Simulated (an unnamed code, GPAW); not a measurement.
## HfS2 (model structure): what the settings do to the optical spectrum

Settings are changed, step by step, from a base run on HfS2 (model structure). The cell was made here by substitution or stacking, whether or not such a phase is known. The cell is first relaxed with the unnamed code.

Program: GPAW 26.7.0. Level of theory: DFT, revPBE, plane-wave PAW (GPAW data sets), scalar-relativistic, RPA, optical limit. Results are calculated unless marked as measured.

This is a report of a sequence of runs, with most program output left out.

## 1. Starting point

The cell holds 3 atoms: 1 Hf and 2 S. Its edges and angles: a = 3.536 Å, b = 3.536 Å, c = 29.703 Å, α = 90.0°, β = 90.0°, γ = 120.0°. All Ti replaced by Hf in a single layer of TiS2. Vacuum lies along c. The height across the vacuum is the one that the program set for its solve, not the one typed.

## 2. Relaxation

The structure was built or cut out here, so it is relaxed before any spectrum is computed.

This step: DFT, revPBE, plane-wave PAW, default files, scalar-relativistic, relaxation (unnamed code).

input.yaml reads:

```yaml
crystal:
  lattice:
    - [3.5364918917, 2.9e-09, 0.0]
    - [-1.7682459484, 3.0626918171, 0.0]
    - [0.0, 0.0, 18.8475]
  atoms:
    - { symbol: Hf, position: [0.0, 0.0, 0.5] }
    - { symbol: S, position: [0.3333333333, 0.6666666667, 0.42170327] }
    - { symbol: S, position: [0.6666666667, 0.3333333333, 0.57829673] }
  periodic: [true, true, false]
kpoints:
  mp_grid: { grid: [7, 7, 1] }
scf:
  occupations: { method: fermi_dirac, width: 0.05 }
hamiltonian:
  xc: revpbe
output:
  forces: true
  stress: true
relax:
  f_tol: 0.02
  max_steps: 50
  cell: {}
```

Started as:

```sh
dft run input.yaml --threads 1 --pin off --max-ram 4096MiB --backend cpu --events-out ev --progress --plain --runs-dir out
```

Elapsed: 19 s, on 1 thread of Intel Xeon Platinum 8488C (Sapphire Rapids), shared host; peak memory 0.55 GiB.

With the open boundary the program solves in a cell lengthened to 29.7 Å along the normal; volumes below are of that cell.

The steps of the relaxation:

```csv
step,energy less that of the first step (eV),largest force component (eV/Å),volume (Å³)
1,0.0000,0.4326,321.72
2,-0.1247,0.0840,348.92
3,-0.1249,0.0655,349.21
4,-0.1254,0.0003,348.45
5*,-0.1263,0.0009,348.45
```

Relaxation steps marked * repeat the geometry before them on a plane-wave basis chosen anew for their cell, so energy and pressure can jump there.

Forces are held to the 12 operations that the run works with; a distortion that breaks them can't arise in this run.

```csv
cell as run,before,after,change
a (Å),3.536,3.680,+4.1 %
b (Å),3.536,3.680,+4.1 %
```

The atoms that moved most (Å, along periodic axes as changes of fractional coordinates times the final cell, across vacuum about the mean position):

```
atom     dx     dy      dz  length
  S3  0.000  0.000  -0.029   0.029
  S2  0.000  0.000   0.029   0.029
```

Final coordinates:

```xyz
3
Lattice="3.6805 0.0000 0.0000 -1.8402 3.1874 0.0000 0.0000 0.0000 29.7028" Properties=species:S:1:pos:R:3
Hf    0.0000    0.0000    9.4238
S     0.0000    2.1249    7.9775
S     1.8402    1.0625   10.8700
```

The relaxation ends with a largest force component of 8.6e-4 eV/Å.

## 3. Ground state

First the ground state: is it a metal or has it a gap?

This step: DFT, revPBE, plane-wave PAW (GPAW data sets), scalar-relativistic, ground state (GPAW 26.7.0).

The cell differs from the one that the last finished run ended in (c 29.703 → 18.848 Å).

gs.py reads:

```python
from ase import Atoms
from ase.dft.bandgap import bandgap
from gpaw import GPAW, PW, FermiDirac

atoms = Atoms(['Hf', 'S', 'S'],
              cell=[[3.680480265579, 0.000000003001, 0.000000000000],
                    [-1.840240135388, 3.187389406618, 0.000000000000],
                    [0.000000000000, 0.000000000000, 18.847500000000]],
              scaled_positions=[[0.000000000000, 0.000000000000, 0.500000000000],
                                [0.333333333333, 0.666666666667, 0.423266946100],
                                [0.666666666667, 0.333333333333, 0.576733053900]],
              pbc=[True, True, False])
atoms.calc = GPAW(mode=PW(450), xc='revPBE', kpts={'size': (7, 7, 1), 'gamma': True},
                  occupations=FermiDirac(0.05), maxiter=150, txt='gs.txt')
print('energy (eV)', atoms.get_potential_energy())
print('Fermi level (eV)', atoms.calc.get_fermi_level())
print('valence electrons', atoms.calc.get_number_of_electrons())
print('gap (eV)', bandgap(atoms.calc, output=None)[0])
print('direct gap (eV)', bandgap(atoms.calc, direct=True, output=None)[0])
atoms.calc.write('gs.gpw')
```

Started as:

```sh
OMP_NUM_THREADS=1 python gs.py
```

This step gave:

* energy: -19.62 eV
* Fermi energy: -2.181 eV
* gap on the k-mesh: 1.453 eV
* direct gap on the mesh: 2.131 eV
* electrons: 24

There is a gap, 1.45 eV on this mesh (points off the mesh can give less), so no carriers' term is needed.

## 4. Bands for the response

At the fixed density, many empty bands are solved on the mesh of the response, since the spectrum sums over them.

This step: DFT, revPBE, plane-wave PAW (GPAW data sets), scalar-relativistic, bands at fixed density (GPAW 26.7.0).

nscf.py reads:

```python
from ase.dft.bandgap import bandgap
from gpaw import GPAW, FermiDirac

calc = GPAW('gs.gpw').fixed_density(kpts={'size': (18, 18, 1), 'gamma': True}, nbands=55, convergence={'bands': 49},
                                    occupations=FermiDirac(0.001), txt='nscf.txt')
print('gap (eV)', bandgap(calc, output=None)[0])
print('direct gap (eV)', bandgap(calc, direct=True, output=None)[0])
print('top band over the Fermi level (eV)', min(calc.get_eigenvalues(kpt=k)[48] for k in range(len(calc.get_ibz_k_points()))) - calc.get_fermi_level())
calc.write('full.gpw', mode='all')
```

Started as:

```sh
OMP_NUM_THREADS=1 python nscf.py
```

Numbers from this step:

* gap on the k-mesh: 1.422 eV

## 5. Dielectric function, RPA

Local fields let the induced charge screen the field inside the cell, which as a rule lowers ε, most along directions where the density is uneven.

This step: DFT, revPBE, plane-wave PAW (GPAW data sets), scalar-relativistic, RPA, optical limit (GPAW 26.7.0).

df.py reads:

```python
from gpaw.response.df import DielectricFunction

df = DielectricFunction('full.gpw', frequencies={'type': 'nonlinear', 'domega0': 0.03, 'omega2': 8},
                        ecut=50,
                        eta=0.1,
                        nbands=49,
                        truncation='2D',
                        txt='df.txt')
for direction in ['x', 'z']:
    df.get_polarizability(xc='RPA', direction=direction, filename=f'df_{direction}.csv')
```

Started as:

```sh
OMP_NUM_THREADS=1 python df.py
```

Read-outs, printed or worked out from the files:

```
static polarisability along x : 3.403 Å
strongest absorbance peak     : 6.194 eV
peak absorbance               : 14.13 %
```

Values under the direct gap are tails of Lorentzian lines. Table of absorbance of the free sheet, E ∥ x by photon energy; read off at these points:

| photon energy (eV) | absorbance of the free sheet, E ∥ x (%) |
| --- | --- |
| 0.00 | 0 |
| 0.50 | 0.00903 |
| 1.00 | 0.0446 |
| 1.50 | 0.157 |
| 2.00 | 0.889 |
| 2.50 | 8.61 |
| 2.86 | 13.0 |
| 3.00 | 7.68 |
| 3.50 | 5.61 |
| 4.00 | 3.18 |
| 4.50 | 4.89 |
| 5.00 | 5.85 |
| 5.50 | 11.3 |
| 5.71 | 11.5 |
| 6.00 | 12.7 |
| 6.18 | 14.1 |
| 6.50 | 12.6 |
| 7.00 | 12.9 |
| 7.50 | 8.91 |
| 8.00 | 9.31 |
| 8.50 | 8.24 |
| 9.00 | 9.17 |
| 9.50 | 8.16 |
| 9.75 | 9.88 |
| 10.00 | 8.03 |
| 10.50 | 6.01 |
| 11.00 | 4.87 |
| 11.50 | 3.49 |
| 12.00 | 4.01 |
| 12.50 | 4.85 |
| 13.00 | 4.65 |
| 13.50 | 5.24 |
| 14.00 | 5.56 |
| 14.50 | 5.08 |
| 15.00 | 4.90 |
| 15.50 | 5.01 |
| 16.00 | 4.91 |
| 16.50 | 3.72 |
| 17.00 | 3.13 |

The most distinct maxima of the absorbance of the free sheet, E ∥ x lie at 2.86, 3.43, 6.18, 9.75 and 13.25 eV, the highest at 6.18 eV. 

## 6. Broadening, 0.3 eV

Only the lines' width or shape changes, not the transitions.

Changes to df.py since step 5:

```diff
@@ -4,3 +4,3 @@
                         ecut=50,
-                        eta=0.1,
+                        eta=0.3,
                         nbands=49,
@@ -8,3 +8,3 @@
                         txt='df.txt')
-for direction in ['x', 'z']:
+for direction in ['x']:
     df.get_polarizability(xc='RPA', direction=direction, filename=f'df_{direction}.csv')
```

Started as:

```sh
OMP_NUM_THREADS=1 python df.py
```

This step gave:

```
static polarisability along x : 3.382 Å
strongest absorbance peak     : 6.245 eV
peak absorbance               : 12.08 %
```

The runs together. The absorbance of the free sheet by photon energy; read off at these points:

```csv
photon energy (eV),base run (%),"broadening, 0.3 eV (%)"
0.00,0,0
0.50,0.00903,0.0265
1.00,0.0446,0.129
1.50,0.157,0.437
2.00,0.889,1.72
2.50,8.61,6.33
2.82,12.6,8.19
2.86,13.0,8.12
3.00,7.68,7.23
3.50,5.61,4.93
4.00,3.18,3.92
4.50,4.89,4.79
5.00,5.85,6.66
5.50,11.3,9.98
5.71,11.5,10.5
6.00,12.7,11.5
6.18,14.1,12.0
6.23,14.1,12.1
6.50,12.6,11.8
7.00,12.9,11.6
7.50,8.91,9.63
8.00,9.31,9.04
8.50,8.24,8.62
9.00,9.17,8.78
9.50,8.16,8.42
9.75,9.88,8.54
10.00,8.03,7.95
10.50,6.01,6.28
11.00,4.87,5.07
11.50,3.49,4.29
12.00,4.01,4.41
12.50,4.85,4.77
13.00,4.65,4.98
13.50,5.24,5.30
14.00,5.56,5.34
14.50,5.08,5.05
15.00,4.90,4.90
15.50,5.01,4.90
16.00,4.91,4.56
16.50,3.72,3.90
17.00,3.13,3.54
```

The static polarisability goes from 3.40 to 3.38 Å and the strongest peak goes from 6.19 to 6.25 eV.

## 7. Tetrahedron sum

Tetrahedron integration interpolates energies linearly between mesh points.

Changes to df.py since step 6:

```diff
@@ -4,5 +4,6 @@
                         ecut=50,
-                        eta=0.3,
+                        eta=0.1,
                         nbands=49,
                         truncation='2D',
+                        integrationmode='tetrahedron integration',
                         txt='df.txt')
```

Started as:

```sh
OMP_NUM_THREADS=1 python df.py
```

Numbers from this step:

```
static polarisability along x : 3.194 Å
strongest absorbance peak     : 6.241 eV
peak absorbance               : 14.73 %
```

The tetrahedron sum gives smoother curves; where it departs from the point sum, at least one of the two isn't converged on this mesh.

The absorbance of the free sheet has structure finer than the step of the table below, so its rows give means over 0.5 eV, whole bins alone (the curve runs from 0 to 17.5 eV). Peaks (eV: height): base run 2.86: 13.0, 3.43: 6.21, 6.18: 14.1, 9.75: 9.88, 13.25: 5.81; tetrahedron sum 2.90: 8.01, 6.23: 14.7, 9.68: 10.2, 14.13: 5.67.

The runs together. The absorbance of the free sheet by photon energy; means over each step:

| photon energy (eV) | base run (%) | tetrahedron sum (%) |
| --- | --- | --- |
| 0.5 | 0.0101 | 0.00847 |
| 1.0 | 0.0473 | 0.0394 |
| 1.5 | 0.171 | 0.139 |
| 2.0 | 1.23 | 1.03 |
| 2.5 | 7.93 | 5.55 |
| 3.0 | 8.35 | 7.67 |
| 3.5 | 4.59 | 5.79 |
| 4.0 | 3.19 | 4.66 |
| 4.5 | 4.38 | 5.54 |
| 5.0 | 6.38 | 5.67 |
| 5.5 | 11.1 | 10.2 |
| 6.0 | 12.4 | 13.0 |
| 6.5 | 12.5 | 13.3 |
| 7.0 | 12.5 | 12.8 |
| 7.5 | 9.37 | 9.38 |
| 8.0 | 9.05 | 8.54 |
| 8.5 | 8.55 | 8.01 |
| 9.0 | 9.05 | 8.24 |
| 9.5 | 8.64 | 9.06 |
| 10.0 | 8.33 | 7.88 |
| 10.5 | 5.99 | 6.16 |
| 11.0 | 4.66 | 4.83 |
| 11.5 | 3.76 | 3.87 |
| 12.0 | 4.09 | 3.95 |
| 12.5 | 4.68 | 4.55 |
| 13.0 | 4.93 | 4.95 |
| 13.5 | 5.39 | 5.17 |
| 14.0 | 5.44 | 5.34 |
| 14.5 | 5.00 | 4.92 |
| 15.0 | 4.85 | 4.98 |
| 15.5 | 5.01 | 5.17 |
| 16.0 | 4.60 | 4.76 |
| 16.5 | 3.72 | 3.72 |
| 17.0 | 3.28 | 3.19 |

The static polarisability goes from 3.40 to 3.19 Å and the strongest peak goes from 6.19 to 6.24 eV.

## 8. One more variant

In this try the input is made faulty on purpose, to show what that does.

Changes to df.py since step 7:

```diff
@@ -5,5 +5,4 @@
                         eta=0.1,
-                        nbands=49,
+                        nbands=109,
                         truncation='2D',
-                        integrationmode='tetrahedron integration',
                         txt='df.txt')
```

Started as:

```sh
OMP_NUM_THREADS=1 python df.py
```

The run ended with an error.

The fault put into the input: more bands than the ground-state file holds.

The cure is to go back to the base run's input.

## 9. Local-field cutoff, 20 eV

Local fields come from the short-wavelength part of the response; the cutoff sets how many plane waves describe it.

df.py reads:

```python
from gpaw.response.df import DielectricFunction

df = DielectricFunction('full.gpw', frequencies={'type': 'nonlinear', 'domega0': 0.03, 'omega2': 8},
                        ecut=20,
                        eta=0.1,
                        nbands=49,
                        truncation='2D',
                        txt='df.txt')
for direction in ['z']:
    df.get_polarizability(xc='RPA', direction=direction, filename=f'df_{direction}.csv')
```

Started as:

```sh
OMP_NUM_THREADS=1 python df.py
```

The local-field cutoff is low, so local fields may not be converged.

The Im polarisability per area has structure finer than the step of the table below, so its rows give means over 0.5 eV, whole bins alone (the curve runs from 0 to 17.5 eV). Peaks (eV: height): base run 12.18: 0.300, 15.15: 0.337, 17.07: 0.437; local-field cutoff, 20 eV 12.10: 0.234, 13.43: 0.197.

The runs together. Im polarisability per area against photon energy; means over each step:

| photon energy (eV) | base run (Å) | local-field cutoff, 20 eV (Å) |
| --- | --- | --- |
| 0.5 | 1.4e-4 | 1.4e-4 |
| 1.0 | 2.9e-4 | 2.9e-4 |
| 1.5 | 4.6e-4 | 4.6e-4 |
| 2.0 | 7.1e-4 | 7.4e-4 |
| 2.5 | 0.00185 | 0.00219 |
| 3.0 | 0.00332 | 0.00415 |
| 3.5 | 0.00514 | 0.00613 |
| 4.0 | 0.0112 | 0.0124 |
| 4.5 | 0.0112 | 0.0113 |
| 5.0 | 0.00835 | 0.00822 |
| 5.5 | 0.0148 | 0.0140 |
| 6.0 | 0.0310 | 0.0292 |
| 6.5 | 0.0574 | 0.0518 |
| 7.0 | 0.0435 | 0.0393 |
| 7.5 | 0.0391 | 0.0367 |
| 8.0 | 0.0439 | 0.0418 |
| 8.5 | 0.0624 | 0.0579 |
| 9.0 | 0.0565 | 0.0496 |
| 9.5 | 0.0664 | 0.0573 |
| 10.0 | 0.0715 | 0.0666 |
| 10.5 | 0.123 | 0.115 |
| 11.0 | 0.125 | 0.112 |
| 11.5 | 0.169 | 0.156 |
| 12.0 | 0.260 | 0.217 |
| 12.5 | 0.228 | 0.161 |
| 13.0 | 0.220 | 0.170 |
| 13.5 | 0.226 | 0.182 |
| 14.0 | 0.183 | 0.147 |
| 14.5 | 0.183 | 0.148 |
| 15.0 | 0.285 | 0.219 |
| 15.5 | 0.313 | 0.235 |
| 16.0 | 0.317 | 0.254 |
| 16.5 | 0.379 | 0.329 |
| 17.0 | 0.426 | 0.380 |

## 10. The ladder

Missteps, static runs and runs along another axis are left out of this table.

The runs compared:

```
no.                       run  static polarisability along x (Å)  strongest absorbance peak (eV)
  1  dielectric function, RPA                              3.403                           6.194
  2        broadening, 0.3 eV                              3.382                           6.245
  3           tetrahedron sum                              3.194                           6.241
```

## 11. What came out

* static polarisability along x: 3.40 Å
* strongest absorbance peak: 6.19 eV
* peak absorbance: 14.1 %

In words: The static polarisability, missteps apart, moves most in “tetrahedron sum” (-6 %). It changes by under 1 % in “broadening, 0.3 eV”. In the base run the highest peak of the absorbance is 14.1 % of normally incident light, at 6.19 eV (E ∥ x, up to 17 eV). Across the runs of step 10 the static polarisability along x runs from 3.19 Å (tetrahedron sum) to 3.40 Å (dielectric function, RPA). Excitons and phonon-assisted transitions are missing; revPBE gaps are as a rule too small, which pulls the onset down and the polarisability up. Spin-orbit coupling is left out although heavy atoms are present. The sum runs over mesh points, so small or evenly spaced maxima can still be ripples of the mesh. The curves end at 17 eV, about where the summed bands run out. GPAW gives the polarisability directly, with the Coulomb interaction cut off across the sheet. In this version of GPAW the matrix elements of the optical limit are incomplete, which can lower ε − 1 by up to a tenth where first-row anions or d states rule, and shift it by more in d metals.

[Machine, clock and banner lines and Python warnings are left out of the logs.]

[Logs are printed without paths, hosts, clocks, repeated set-up lines and the standing remarks that a program may print on its own settings, such as how far it seeks lower states.]

[Hosts, paths, dates, database ids (printed as entryN), source tags and the programs' standing remarks are cut or masked in the printed files.]
